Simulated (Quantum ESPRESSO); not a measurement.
# RbFeF3: which magnetic order is lowest

Wanted: the moments of RbFeF3 and the energy of each order that was tried.

Calculated with Quantum ESPRESSO 7.5; PBEsol with U = 4.5 eV on Fe d (ortho-atomic projectors); plane waves with GBRV 1.5 PBEsol potentials, no spin-orbit coupling.

## (1) The structure

The structure is cubic, space group Pm-3m (No. 221). Conventional cell: a = 4.221 Å, b = 4.221 Å, c = 4.221 Å, α = 90.00°, β = 90.00°, γ = 90.00°. Rb has 12 F at 2.98 Å nearest. Nearest to Fe lie 6 F at 2.11 Å. Nearest to F lie 2 Fe at 2.11 Å and 4 Rb at 2.98 Å. Farther neighbours and most contacts between anions are not listed.

The cell comes from Materials Project 2023-11-01, a database of computed structures, and need not be the stable phase.

## (2) Start 1: ferro +

The signs are those of the starting moments on the seeded atoms, the atoms that are given a moment.

Input file pw.in:

```
&CONTROL
  calculation = 'scf'
  prefix = 'pwscf'
  outdir = './tmp'
  pseudo_dir = './pseudo'
  disk_io = 'nowf'
/
&SYSTEM
  ibrav = 0
  nat = 5
  ntyp = 3
  ecutwfc = 40
  ecutrho = 280
  nbnd = 34
  occupations = 'smearing'
  smearing = 'fd'
  degauss = 0.00367493
  nspin = 2
  starting_magnetization(1) = 0
  starting_magnetization(2) = 0.25
  starting_magnetization(3) = 0
/
&ELECTRONS
  conv_thr = 1d-08
  electron_maxstep = 150
  mixing_beta = 0.3
/
ATOMIC_SPECIES
Rb     85.4678 rb_pbesol_v1.uspp.F.UPF
Fe     55.8450 fe_pbesol_v1.5.uspp.F.UPF
F      18.9984 f_pbesol_v1.4.uspp.F.UPF
CELL_PARAMETERS angstrom
   4.2206950000    0.0000000000    0.0000000000
   0.0000000000    4.2206950000    0.0000000000
   0.0000000000    0.0000000000    4.2206950000
ATOMIC_POSITIONS crystal
Rb      0.0000000000    0.0000000000    0.0000000000
Fe      0.5000000000    0.5000000000    0.5000000000
F       0.0000000000    0.5000000000    0.5000000000
F       0.5000000000    0.0000000000    0.5000000000
F       0.5000000000    0.5000000000    0.0000000000
K_POINTS automatic
6 6 6 0 0 0
HUBBARD {ortho-atomic}
U Fe-3d 4.5000
```

Started as:

```bash
$ OMP_NUM_THREADS=1 mpirun -n 4 pw.x -nk 4 -in pw.in > pw.out
```

The program printed:

```text
Program PWSCF v.7.5 starts

     Message from routine setup:
     using ibrav=0 with symmetry is DISCOURAGED, use correct ibrav instead

     K-points division:     npool     =       4
     Subspace diagonalization in iterative solution of the eigenvalue problem:

     G-vector sticks info
     --------------------
     sticks:   dense  smooth     PW     G-vecs:    dense   smooth      PW
     Sum        1425     805    241                40243    17269    2945

     Using Slab Decomposition

     bravais-lattice index     =            0
     lattice parameter (alat)  =       7.9760  a.u.
     unit-cell volume          =     507.3977 (a.u.)^3
     number of atoms/cell      =            5
     number of atomic types    =            3
     number of electrons       =        46.00
     number of Kohn-Sham states=           34
     kinetic-energy cutoff     =      40.0000  Ry
     charge density cutoff     =     280.0000  Ry
     scf convergence threshold =      1.0E-08
     mixing beta               =       0.3000
     number of iterations used =            8  plain     mixing
     Exchange-correlation= SLA  PW   PSX  PSC
                           (   1   4  10   8   0   0   0)
     Hubbard projectors: ortho-atomic
     Hubbard parameters of DFT+U (Dudarev formulation) in eV:
     U(Fe-3d) =  4.5000

     Internal variables: lda_plus_u =T, lda_plus_u_kind = 0

     Internal variables: orbital_resolved =F, hub_pot_fix =F, apply_U = F

     celldm(1)=   7.975958  celldm(2)=   0.000000  celldm(3)=   0.000000
     celldm(4)=   0.000000  celldm(5)=   0.000000  celldm(6)=   0.000000

     crystal axes: (cart. coord. in units of alat)
               a(1) = (   1.000000   0.000000   0.000000 )
               a(2) = (   0.000000   1.000000   0.000000 )
               a(3) = (   0.000000   0.000000   1.000000 )

     reciprocal axes: (cart. coord. in units 2 pi/alat)
               b(1) = (  1.000000  0.000000  0.000000 )
               b(2) = (  0.000000  1.000000  0.000000 )
               b(3) = (  0.000000  0.000000  1.000000 )

     PseudoPot. # 1 for Rb read from file:
     rb_pbesol_v1.uspp.F.UPF
     Pseudo is Ultrasoft + core correction, Zval =  9.0
     Generated by new atomic code, or converted to UPF format
     Using radial grid of  881 points,  6 beta functions with:
                l(1) =   0
                l(2) =   0
                l(3) =   1
                l(4) =   1
                l(5) =   2
                l(6) =   2
     Q(r) pseudized with  8 coefficients,  rinner =    1.900   1.900   1.900
                                                       1.900   1.900

     PseudoPot. # 2 for Fe read from file:
     fe_pbesol_v1.5.uspp.F.UPF
     Pseudo is Ultrasoft + core correction, Zval = 16.0
     Generated by new atomic code, or converted to UPF format
     Using radial grid of  861 points,  6 beta functions with:
                l(1) =   0
                l(2) =   0
                l(3) =   1
                l(4) =   1
                l(5) =   2
                l(6) =   2
     Q(r) pseudized with  8 coefficients,  rinner =    1.000   1.000   1.000
                                                       1.000   1.000

     PseudoPot. # 3 for F  read from file:
     f_pbesol_v1.4.uspp.F.UPF
     Pseudo is Ultrasoft, Zval =  7.0
     Generated by new atomic code, or converted to UPF format
     Using radial grid of  799 points,  4 beta functions with:
                l(1) =   0
                l(2) =   0
                l(3) =   1
                l(4) =   1
     Q(r) pseudized with  8 coefficients,  rinner =    0.950   0.950   0.950

     atomic species   valence    mass     pseudopotential
     Rb                9.00    85.46780     Rb( 1.00)
     Fe               16.00    55.84500     Fe( 1.00)
     F                 7.00    18.99840     F ( 1.00)

     Starting magnetic structure
     atomic species   magnetization
     Rb              0.000
     Fe              0.250
     F               0.000

     48 Sym. Ops., with inversion, found

   Cartesian axes

     site n.     atom                  positions (alat units)
         1        Rb     tau(   1) = (   0.0000000   0.0000000   0.0000000  )
         2        Fe     tau(   2) = (   0.5000000   0.5000000   0.5000000  )
         3        F      tau(   3) = (   0.0000000   0.5000000   0.5000000  )
         4        F      tau(   4) = (   0.5000000   0.0000000   0.5000000  )
         5        F      tau(   5) = (   0.5000000   0.5000000   0.0000000  )

     number of k points=    20  Fermi-Dirac smearing, width (Ry)=  0.0037
                       cart. coord. in units 2pi/alat
        k(    1) = (   0.0000000   0.0000000   0.0000000), wk =   0.0046296
        k(    2) = (   0.0000000   0.0000000   0.1666667), wk =   0.0277778
        k(    3) = (   0.0000000   0.0000000   0.3333333), wk =   0.0277778
        k(    4) = (   0.0000000   0.0000000  -0.5000000), wk =   0.0138889
        k(    5) = (   0.0000000   0.1666667   0.1666667), wk =   0.0555556
        [... 15 further k-points ...]

     Dense  grid:    40243 G-vectors     FFT dimensions: (  45,  45,  45)

     Smooth grid:    17269 G-vectors     FFT dimensions: (  36,  36,  36)

     Check: negative core charge=   -0.000019
     Generating pointlists ...
     new r_m :   0.2917 (alat units)  2.3264 (a.u.) for type    1
     new r_m :   0.2063 (alat units)  1.6450 (a.u.) for type    2
     new r_m :   0.2063 (alat units)  1.6450 (a.u.) for type    3

     Initial potential from superposition of free atoms

     starting charge      44.4942, renormalised to      46.0000

     negative rho (up, down):  3.595E-02 3.595E-02

     STARTING HUBBARD OCCUPATIONS:

     =================== HUBBARD OCCUPATIONS ===================
     ------------------------ ATOM    2 ------------------------
     Tr[ns(  2)] (up, down, total) =   5.00000  0.00000  5.00000
     Atomic magnetic moment for atom   2 =   5.00000
     [... lines left out ...]
     Number of occupied Hubbard levels =    5.0000

     Atomic wfc used for Hubbard projectors are orthogonalized

     Starting wfcs are   35 randomized atomic wfcs

     Self-consistent Calculation

     iteration #  1     ecut=    40.00 Ry     beta= 0.30
     Davidson diagonalization with overlap
     ethr =  1.00E-02,  avg # of iterations =  4.0

     =================== HUBBARD OCCUPATIONS ===================
     ------------------------ ATOM    2 ------------------------
     Tr[ns(  2)] (up, down, total) =   4.95660  0.91892  5.87552
     Atomic magnetic moment for atom   2 =   4.03769
     [... lines left out ...]
     Number of occupied Hubbard levels =    5.8755

     Threshold (ethr) on eigenvalues was too large:
     Diagonalizing with lowered threshold

     Davidson diagonalization with overlap
     ethr =  3.67E-04,  avg # of iterations =  2.8

     negative rho (up, down):  3.526E-02 3.526E-02

     total energy              =    -449.02889847 Ry
     estimated scf accuracy    <       0.18077578 Ry

     total magnetization       =     4.25 Bohr mag/cell
     absolute magnetization    =     4.25 Bohr mag/cell

     iteration #  2     ecut=    40.00 Ry     beta= 0.30
     Davidson diagonalization with overlap
     ethr =  3.93E-04,  avg # of iterations =  2.5

     negative rho (up, down):  3.504E-02 3.504E-02

     total energy              =    -449.06701413 Ry
     estimated scf accuracy    <       0.05415529 Ry

     total magnetization       =     4.00 Bohr mag/cell
     absolute magnetization    =     4.01 Bohr mag/cell

     iteration #  3     ecut=    40.00 Ry     beta= 0.30
     Davidson diagonalization with overlap
     ethr =  1.18E-04,  avg # of iterations =  2.2

     negative rho (up, down):  3.487E-02 3.487E-02

     total energy              =    -449.06853578 Ry
     estimated scf accuracy    <       0.01961755 Ry

     total magnetization       =     4.00 Bohr mag/cell
     absolute magnetization    =     4.01 Bohr mag/cell

     [... further iterations left out ...]

     iteration #  8     ecut=    40.00 Ry     beta= 0.30
     Davidson diagonalization with overlap
     ethr =  1.06E-08,  avg # of iterations =  2.5

     negative rho (up, down):  3.498E-02 3.498E-02

     total energy              =    -449.07150969 Ry
     estimated scf accuracy    <       0.00000291 Ry

     total magnetization       =     4.00 Bohr mag/cell
     absolute magnetization    =     4.03 Bohr mag/cell

     iteration #  9     ecut=    40.00 Ry     beta= 0.30
     Davidson diagonalization with overlap
     ethr =  6.32E-09,  avg # of iterations =  2.5

     negative rho (up, down):  3.497E-02 3.497E-02

     total energy              =    -449.07151065 Ry
     estimated scf accuracy    <       0.00000012 Ry

     total magnetization       =     4.00 Bohr mag/cell
     absolute magnetization    =     4.03 Bohr mag/cell

     iteration # 10     ecut=    40.00 Ry     beta= 0.30
     Davidson diagonalization with overlap
     ethr =  2.61E-10,  avg # of iterations =  2.0

     negative rho (up, down):  3.498E-02 3.498E-02

     total energy              =    -449.07151081 Ry
     estimated scf accuracy    <       0.00000004 Ry

     total magnetization       =     4.00 Bohr mag/cell
     absolute magnetization    =     4.03 Bohr mag/cell

     iteration # 11     ecut=    40.00 Ry     beta= 0.30
     Davidson diagonalization with overlap
     ethr =  8.45E-11,  avg # of iterations =  2.0

     negative rho (up, down):  3.498E-02 3.498E-02

     Magnetic moment per site  (integrated on atomic sphere of radius R)
     atom   1 (R=0.292)  charge=  7.3328  magn= -0.0021
     atom   2 (R=0.206)  charge= 13.3997  magn=  3.5323
     atom   3 (R=0.206)  charge=  6.6825  magn=  0.0633
     atom   4 (R=0.206)  charge=  6.6825  magn=  0.0633
     atom   5 (R=0.206)  charge=  6.6825  magn=  0.0633

     End of self-consistent calculation

     =================== HUBBARD OCCUPATIONS ===================
     ------------------------ ATOM    2 ------------------------
     Tr[ns(  2)] (up, down, total) =   4.96819  1.15704  6.12524
     Atomic magnetic moment for atom   2 =   3.81115
     [... lines left out ...]
     Number of occupied Hubbard levels =    6.1252

     [... lines left out ...]
     the Fermi energy is     8.4188 ev

!    total energy              =    -449.07151093 Ry
     estimated scf accuracy    <          3.5E-09 Ry
     smearing contrib. (-TS)   =      -0.00285487 Ry
     internal energy E=F+TS    =    -449.06865607 Ry

     The total energy is F=E-TS. E is the sum of the following terms:
     one-electron contribution =    -285.20258050 Ry
     hartree contribution      =     163.99058546 Ry
     xc contribution           =     -69.70031351 Ry
     ewald contribution        =    -258.29256115 Ry
     Hubbard energy            =       0.13621363 Ry

     total magnetization       =     4.00 Bohr mag/cell
     absolute magnetization    =     4.03 Bohr mag/cell

     convergence has been achieved in  11 iterations

=------------------------------------------------------------------------------=
   JOB DONE.
=------------------------------------------------------------------------------=
```

Wall time 15 s (4 MPI ranks of Arm Neoverse V2, shared host); peak memory 0.47 GiB.

Spin moment in the atom's sphere by atom:

| atom | spin moment in the atom's sphere (μB) |
| --- | --- |
| Rb1 | 0.00 |
| Fe2 | 3.53 |
| F3 | 0.06 |
| F4 | 0.06 |
| F5 | 0.06 |

Read from the output:

```
smearing term TS       : 0.03884 eV
magnetization          : 4 μB
absolute magnetization : 4.032 μB
final state            : ferromagnetic
```

(Continued in part 2 of 2.)

[Logs and program files are shortened in this print: banners, set-up blocks, solver, clock and traceback lines can be left out without a mark of their own.]

[Logs are printed without paths, hosts, clocks, repeated set-up lines and the standing remarks that a program may print on its own settings, such as how far it seeks lower states.]

[Hosts, paths, dates, database ids (printed as entryN), source tags and the programs' standing remarks are cut or masked in the printed files.]

[Where a cell is said to come from a database of computed structures, the database is the Materials Project.]
